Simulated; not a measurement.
## Where H_I puts its levels in the gap of NaI (Fm-3m)

Charge states of H_I in NaI (Fm-3m), set against the band edges. Model: a cell of 54 host atoms with 1 I taken out and 1 H put in.

Program: an electronic-structure code. Level of theory: place-levels on PBEsol runs: charge-transition levels and formation energies with image-charge correction and potential alignment at the atomic sites; PAW set soft_1. Results are calculated unless marked as measured.

### 1. Starting point

The cell holds 54 atoms: 27 Na, 26 I and 1 H. Its edges and angles: a = 13.582 Å, b = 13.582 Å, c = 13.582 Å, α = 60.0°, β = 60.0°, γ = 60.0°. It derives from NaI (space group Fm-3m). Nearest the centre at fractional (0.500, 0.500, 0.500): H28 at 0.00 Å, Na51 at 3.20 Å, Na47 at 3.20 Å, Na35 at 3.20 Å, Na45 at 3.20 Å, Na29 at 3.20 Å, Na33 at 3.20 Å, I26 at 4.53 Å.

Structure file:

```xyz
54
Lattice="0.0000 9.6039 9.6039 9.6039 0.0000 9.6039 9.6039 9.6039 0.0000" Properties=species:S:1:pos:R:3 pbc="T T T"
Na    0.0000    0.0000    0.0000
I     3.2013    3.2013    3.2013
Na    3.2013    3.2013    0.0000
I     6.4026    6.4026    3.2013
Na    6.4026    6.4026    0.0000
I     9.6039    9.6039    3.2013
Na    3.2013    0.0000    3.2013
I     6.4026    3.2013    6.4026
Na    6.4026    3.2013    3.2013
I     9.6039    6.4026    6.4026
Na    9.6039    6.4026    3.2013
I    12.8052    9.6039    6.4026
Na    6.4026    0.0000    6.4026
I     9.6039    3.2013    9.6039
Na    9.6039    3.2013    6.4026
I    12.8052    6.4026    9.6039
Na   12.8052    6.4026    6.4026
I    16.0065    9.6039    9.6039
Na    0.0000    3.2013    3.2013
I     3.2013    6.4026    6.4026
Na    3.2013    6.4026    3.2013
I     6.4026    9.6039    6.4026
Na    6.4026    9.6039    3.2013
I     9.6039   12.8052    6.4026
Na    3.2013    3.2013    6.4026
I     6.4026    6.4026    9.6039
Na    6.4026    6.4026    6.4026
H     9.6039    9.6039    9.6039
Na    9.6039    9.6039    6.4026
I    12.8052   12.8052    9.6039
Na    6.4026    3.2013    9.6039
I     9.6039    6.4026   12.8052
Na    9.6039    6.4026    9.6039
I    12.8052    9.6039   12.8052
Na   12.8052    9.6039    9.6039
I    16.0065   12.8052   12.8052
Na    0.0000    6.4026    6.4026
I     3.2013    9.6039    9.6039
Na    3.2013    9.6039    6.4026
I     6.4026   12.8052    9.6039
Na    6.4026   12.8052    6.4026
I     9.6039   16.0065    9.6039
Na    3.2013    6.4026    9.6039
I     6.4026    9.6039   12.8052
Na    6.4026    9.6039    9.6039
I     9.6039   12.8052   12.8052
Na    9.6039   12.8052    9.6039
I    12.8052   16.0065   12.8052
Na    6.4026    6.4026   12.8052
I     9.6039    9.6039   16.0065
Na    9.6039    9.6039   12.8052
I    12.8052   12.8052   16.0065
Na   12.8052   12.8052   12.8052
I    16.0065   16.0065   16.0065
```

Screening for the image-charge correction: ε∞ = 3.48, ε0 = 7.34, from a response run on this crystal (DFPT, PBEsol) at that run's own cell.

The cell's shortest repeat is 13.6 Å.

### 2. The runs of each charge state

Levels follow from differences of total energies between charge states, each relaxed by itself.

Each atom starts 0.05 Å or so off its site in a random direction: a symmetric start keeps its symmetry, and would miss off-centre moves and Jahn–Teller distortions. Forces are taken at one point at (¼, ¼, ¼). The cell holds 1 electron more than the neutral one, with a uniform background that keeps it neutral on the whole. The electron count is odd, so at least one spin is unpaired; this run locks the moment at 1 μB.

The sampling was tested on the host first: at the k-points planned (1x1x1 shifted 0.25 0.25 0.25) its energy lies 0.013 eV an atom from the dense-mesh value, under the bound of 0.02 eV set for this test; that bounds the host's error, not the defect's.

One state's input; the others differ in charge, spin, start and seed, and in occupations where the table says so.

Contents of qm1_M1.relax/input.yaml:

```yaml
crystal:
  lattice:
    - [0.0, 3.20130261, 3.20130261]
    - [3.20130261, 0.0, 3.20130261]
    - [3.20130261, 3.20130261, 0.0]
  atoms:
    - { symbol: Na, position: [0.0, 0.0, 0.0] }
    - { symbol: I, position: [0.5, 0.5, 0.5] }
  supercell: [3, 3, 3]
  defects: [{ substitution: { at: 27, symbol: H } }]
total_charge: -1
basis:
  ecutwfc: 420
  xc_grid: 2
hamiltonian:
  xc: pbesol
  pseudopotentials: { kind: paw, paw: { folder: soft_1 }, xc_functional: pbe }
kpoints:
  mp_grid: { grid: [1, 1, 1], shift: [0.25, 0.25, 0.25] }
magnetization:
  spin_polarized: true
  initial_magnetization: 1
  spin_locking: { lock_magnetization: hard }
scf:
  occupations: { method: fixed }
  max_iter: 100
output:
  forces: true
  charged_corrections: { epsilon: 3.48, static_epsilon: 7.34 }
relax:
  f_tol: 0.02
  max_steps: 80
  random_displacement: { amplitude: 0.05, seed: 5100 }
checkpoint:
  write: "../qm1_M1.relax.run"
  compress: false
  write_wavefunctions: true
  write_every: 100000
```

The run is started by

```sh
dft run input.yaml --threads 4 --pin off --max-ram 15073MiB --backend cpu --events-out ev --progress --plain --runs-dir out
```

The relaxed structure is kept and the sampling changed to a 2×2×2 shifted mesh.

The run of this state that the levels use, under PBEsol:

Contents of qm1_M1.point/input.yaml:

```yaml
crystal:
  checkpoint: "../qm1_M1.relax.run"
  host: checkpoint
total_charge: -1
basis:
  ecutwfc: 420
  xc_grid: 2
hamiltonian:
  xc: pbesol
  pseudopotentials: { kind: paw, paw: { folder: soft_1 }, xc_functional: pbe }
kpoints:
  mp_grid: { grid: [2, 2, 2], shift: [0.5, 0.5, 0.5] }
magnetization:
  spin_polarized: true
  initial_magnetization: 1
  spin_locking: { lock_magnetization: hard }
scf:
  occupations: { method: fermi_dirac, width: 0.01 }
  max_iter: 100
output:
  forces: true
  eigenvalues: true
  charged_corrections:
    epsilon: 3.48
    static_epsilon: 7.34
    defect_position: [0.5, 0.5, 0.5]
  eigenstates: { localisation: true }
  populations: true
  efg: {}
  band_densities: [{ bands: [v1, v1] }, { bands: [c1, c1] }]
  write_density: true
  write_potential: true
  volumetric_format: npy
checkpoint:
  read: "../qm1_M1.relax.run"
  write: "../qm1_M1.point.run"
  compress: false
  write_wavefunctions: false
  write_every: 100000
```

Relaxations under PBEsol at one point at (¼, ¼, ¼); times on 4 threads of Arm Neoverse V1, shared host:

| charge | moment (μB) | occupations | outcome | steps | largest displacement against the far atoms (Å) | time |
| --- | --- | --- | --- | --- | --- | --- |
| −1 | 1 | fixed | converged | 14 | 0.79 | 14 min |
| 0 | 0 | fixed | converged | 14 | 0.69 | 6.5 min |
| +1 | 1 | fixed | converged | 5 | 0.25 | 6.4 min |

Single points under PBEsol at a 2×2×2 shifted mesh; times on 4 threads of Arm Neoverse V1, shared host:

```csv
charge,moment (μB),occupations,outcome,time
−1,1,fermi-dirac,converged,9.4 min
0,0,fermi-dirac,converged,4.2 min
+1,1,fermi-dirac,converged,9.7 min
```

Distances (Å) from H28 to the nearest atoms after relaxation with PBEsol:

| charge | moment (μB) | 1. | 2. | 3. | 4. | 5. | 6. |
| --- | --- | --- | --- | --- | --- | --- | --- |
| −1 | 1 | Na 2.29 | Na 2.30 | Na 2.30 | Na 3.82 | Na 3.82 | Na 3.82 |
| 0 | 0 | Na 2.34 | Na 2.34 | Na 2.35 | Na 3.74 | Na 3.75 | Na 3.76 |
| +1 | 1 | Na 3.43 | Na 3.44 | Na 3.44 | Na 3.47 | Na 3.47 | Na 3.48 |

### 3. Levels against the band edges, PBEsol

A charged cell interacts with its images and the background, and its potential has another zero than the host's. place-levels removes the first by a point-charge model, screened by the static dielectric constant since the ions have relaxed around the charge, and the second by comparing potentials at atoms far from the defect.

The host is a run of the defect-free crystal in the same cutoffs, grids and k-points, so that basis and sampling errors cancel in part in the differences. The host is run in a cell of 2 atoms on a matching mesh. Its band edges are searched through the zone by a band path, so the gap is smaller than, or equal to, that on the mesh. Chemical potentials are energies per atom of I (solid I2 (Cmce)) and H (H2 molecule), run with the same functional and cutoff.

Contents of levels.point.yaml:

```yaml
host:
  run: host.point.run
states: [qm1_M1.point.run, q0.point.run, qp1_M1.point.run]
geometry_from:
  qm1_M1.point.run: qm1_M1.relax.run
  q0.point.run: q0.relax.run
  qp1_M1.point.run: qp1_M1.relax.run
chemical_potentials:
  I:
    energy: -7432.38568
    dataset: "<sha256 of the dataset>"
  H:
    energy: -15.609228
    dataset: "<sha256 of the dataset>"
epsilon: 3.48
static_epsilon: 7.34
vertical:
  - { from: qm1_M1.point.run, to: qm1_M1.point_neutral.run }
  - { from: qp1_M1.point.run, to: qp1_M1.point_neutral.run }
```

The run is started by

```sh
dft place-levels levels.point.yaml -- --threads 4 --pin off --max-ram 15073MiB
```

Numbers of over 12 decimals in the logs are rounded to 6 here.

Log:

```text
[... repeated set-up lines and file paths are left out, and long positions are rounded to six places ...]
(+1/0) 0.310 eV above the valence edge, 3.284 eV under the conduction edge
(0/-1) 3.628 eV above the valence edge (+4.343 eV without the band-filling correction), in the conduction band
formation energy of charge +1: +2.436 eV with the Fermi level at the valence edge
formation energy of charge 0: +2.746 eV with the Fermi level at the valence edge
formation energy of charge -1: +6.374 eV with the Fermi level at the valence edge
vertical -1 to 0: no energy, since no alignment is typed
  the change from vertical[0].from (qm1_M1.point.run) to vertical[0].to (qm1_M1.point_neutral.run): by its potential at epsilon 3.48 it stands at 0.549 0.385 0.548, with an rms radius of about 5.2 Å (3.0 2.9 3.0 Å across the planes of the cell's vectors); [...]
vertical +1 to 0: no energy, since no alignment is typed
  the change from vertical[1].from (qp1_M1.point.run) to vertical[1].to (qp1_M1.point_neutral.run): by its potential at epsilon 3.48 it stands at 0.501 0.498 0.501, with an rms radius of about 0.0 Å (0.0 0.0 0.0 Å across the planes of the cell's vectors); [...]
  edges by pbesol, gap 3.595 eV; the host is sampled to repeats of 27.16 Å
  the defect's cells are sampled to repeats of 27.16 Å, like sampling
  charge +1: -233175.0920 eV with its correction of -0.001 eV, at epsilon 7.34, aligned at sites: -0.2356 eV, mean over 21 atomic sites at or beyond 6.79 Å from the defect at [0.5000, 0.5000, 0.5000], with -0.000000 for the charge's moments and without [...]
  charge 0: +0.000 eV for its dipole among its images, +0.012 omitted
  charge -1: -233163.9137 eV with its correction of +0.425 eV, at epsilon 7.34, aligned at sites: -0.1911 eV, mean over 21 atomic sites at or beyond 6.79 Å from the defect at [0.5000, 0.5000, 0.5000], with -0.000000 for the charge's moments and without [...]
  of states[2] (qp1_M1.point.run): its alignment with the host at atomic sites is doubtful: the cell is too small to show whether the defect's potential has decayed: take a larger one
  of states[1] (q0.point.run): its alignment with the host at atomic sites is doubtful: the cell is too small to show whether the defect's potential has decayed: take a larger one
  of states[0] (qm1_M1.point.run): it parts from the run at its places by a charge that spreads by about 3 Å along one vector (1.9 Å or more is wide), by its potential at epsilon 3.48, taken for that of held ions (one typed too small widens it), where the [...]
  of vertical[0].from (qm1_M1.point.run): its moments are held at its close (magnetization.spin_locking), by a field of 0.181 eV a Bohr magneton, and its energy and levels are of the state that this holds: a run that lets them go can end lower; [...]
```

The job ended after 0.34 s (4 threads of Arm Neoverse V1, shared host).

Levels between the charges placed, in eV above the valence top:

```csv
,gap (eV),(+1/0),(0/−1)
PBEsol,3.59,0.31,3.63
```

Corrections by state:

```
charge  moment (μB)  image terms and alignment (eV)  band filling (eV)  ε used  over the lowest of its charge, as the program ranks them, band filling apart (eV)
    +1          1.0                          -0.001                  -    7.34                                                                              0.000
     0          0.0                           0.000                  -       -                                                                              0.000
    −1          1.0                           0.425             -0.714    7.34                                                                              0.000
```

The charged structures listed were also run neutral, and place-levels reads from each pair, by the potential or the spins, how wide the charge is by which they differ; that can be the carrier of either run.

```csv
charge,rms radius (Å),spread where it is widest against the cell (Å),wide from (Å),reading
+1,0.0,0.00,1.92,narrow
−1,5.2,3.03,1.92,wide
```

The neutral runs of these pairs need not share the spin of the lowest neutral state, and very wide values only mean spread over the cell.

From the program's caveats on the states, each cut to its opening words:

- charge +1 (1 μB), 0, −1 (1 μB): its alignment with the host at atomic sites is doubtful: the cell is too small to show whether the defect's potential has decayed: take a larger one
- charge −1 (1 μB): it parts from the run at its places by a charge that spreads by about 3 Å along one vector (1.9 Å or more is wide), by its potential at epsilon 3.48, taken for [...]
- charge −1 (1 μB): a band-filling correction moves a carrier to the host's band edge, which changes its energy by -0.714 eV
- charge −1 (1 μB): its moments are held at its close (magnetization.spin_locking), by a field of 0.181 eV a Bohr magneton, and its energy and levels are of the state that this [...]

The host's formation energy from the elements is -1.263 eV per atom; it sets how far the chemical potentials can move.

Limit set by the element alone; other compounds of these elements are not counted. Chemical potentials from the elements' reference states: I 0.00 eV, Na -2.53 eV, H 0.00 eV. Formation energies (I-rich), with the Fermi level at the valence top and at the conduction bottom (gap 3.59 eV):

```csv
charge,at valence top (eV),at conduction bottom (eV),correction included (eV)
+1,2.44,6.03,0.00
0,2.75,2.75,0.00
−1,6.37,2.78,-0.29
```

(Fermi level (eV), lowest formation energy (eV)): (0.00, 2.44), (0.33, 2.75), (0.65, 2.75), (0.98, 2.75), (1.31, 2.75), (1.63, 2.75), (1.96, 2.75), (2.29, 2.75), (2.62, 2.75), (2.94, 2.75), (3.27, 2.75), (3.59, 2.75)

Limit set by the element alone; other compounds of these elements are not counted. Chemical potentials from the elements' reference states: Na 0.00 eV, I -2.53 eV, H 0.00 eV. Formation energy by charge state (Na-rich; gap 3.59 eV):

```
charge  at valence top (eV)  at conduction bottom (eV)  correction included (eV)
    +1                -0.09                       3.51                      0.00
     0                 0.22                       0.22                      0.00
    −1                 3.85                       0.25                     -0.29
```

Fermi level (eV), lowest formation energy (eV) and a bar from the least value:
```
     0.00      -0.09 
     0.33       0.22 ##############################
     0.65       0.22 ##############################
     0.98       0.22 ##############################
     1.31       0.22 ##############################
     1.63       0.22 ##############################
     1.96       0.22 ##############################
     2.29       0.22 ##############################
     2.62       0.22 ##############################
     2.94       0.22 ##############################
     3.27       0.22 ##############################
     3.59       0.22 ##############################
```

### 4. Effect of the sampling

The relaxations' own energies give the levels at their sampling, for comparison.

Contents of levels.relax_mesh.yaml:

```yaml
host:
  run: host.relax.run
states: [qm1_M1.relax.run, q0.relax.run, qp1_M1.relax.run]
chemical_potentials:
  I:
    energy: -7432.38568
    dataset: "<sha256 of the dataset>"
  H:
    energy: -15.609228
    dataset: "<sha256 of the dataset>"
```

The run is started by

```sh
dft place-levels levels.relax_mesh.yaml -- --threads 4 --pin off --max-ram 15073MiB
```

Log:

```text
(+1/0) 0.262 eV above the valence edge, 3.325 eV under the conduction edge
[...]
formation energy of charge +1: +2.379 eV with the Fermi level at the valence edge
formation energy of charge 0: +2.641 eV with the Fermi level at the valence edge
formation energy of charge -1: +6.268 eV with the Fermi level at the valence edge
  edges by pbesol, gap 3.588 eV; the host is sampled to repeats of 13.58 Å
[... the lines on each state left out ...]
```

It took 0.11 s on 4 threads.

Levels between neighbouring charges, in eV above the valence top:

```
                        gap (eV)  (+1/0)  (0/−1)
one point at (¼, ¼, ¼)      3.59    0.26    3.63
  a 2×2×2 shifted mesh      3.59    0.31    3.63
```

Going from one point at (¼, ¼, ¼) to a 2×2×2 shifted mesh moves the levels that carry no band-filling term by up to 0.05 eV and formation energies against the elements by up to 0.11 eV; band-filling terms, which differ between samplings, are in these energies.

### 5. Results

| Quantity | Value |
| --- | --- |
| gap of the host | 3.59 eV (PBEsol) |
| level (plus 1/0) | 0.31 eV above the valence top |
| level (0/minus 1) | 3.63 eV above the valence top, past the conduction bottom (4.34 eV above the valence top without the band-filling term) |
| lowest of the charges placed, just above the valence top (0.02 eV) | +1 |
| lowest of the charges placed, just below the conduction bottom (0.02 eV) | 0 |
| lowest formation energy at mid-gap of the charges run, I-rich | 2.75 eV |
| lowest formation energy at mid-gap of the charges run, Na-rich | 0.22 eV |

What this shows: Of the charges placed (−1, 0 and +1), the lowest changes at 0.31 eV (+1/0) above the valence top, in a gap of 3.59 eV. Charges above +1 were not placed, so these runs say nothing of levels that involve them. States placed: +1 at 1 μB; 0 at 0 μB; −1 at 1 μB. Other spin states or structures, where not listed, weren't placed. The program finds carriers beyond a band edge of the host and adds a band-filling term at charge −1 (-0.71 eV); steps to such a charge show no bound level, and a defect level inside a band would be read the same way. H is taken at its element; compounds, which aren't counted here, bound the chemical potentials and would shift these formation energies. Going from one point at (¼, ¼, ¼) to a 2×2×2 shifted mesh moves the levels that carry no band-filling term by up to 0.05 eV and formation energies against the elements by up to 0.11 eV; band-filling terms, which differ between samplings, are in these energies. The program doubts the alignment of potentials for at least one state, a sign that the cell is small. Keep in mind: PBEsol makes the gap too small and tends to spread out bound carriers; spin–orbit coupling, which can matter with heavy atoms, is left out.

[Logs are printed without paths, hosts, clocks, repeated set-up lines and the standing remarks that a program may print on its own settings, such as how far it seeks lower states.]

[Hosts, paths, dates, database ids (printed as entryN), source tags and the programs' standing remarks are cut or masked in the printed files.]

[Where a table of states has a column of steps, it counts the stored structures, which are thinned; the runs took as many ionic steps or more.]

[A defect's name tells the site on which it was built; relaxed atoms can leave that site.]

[For some hosts the program warned that the k-mesh of the response run may be too coarse for force constants and the static dielectric constant; such warnings are not shown here.]
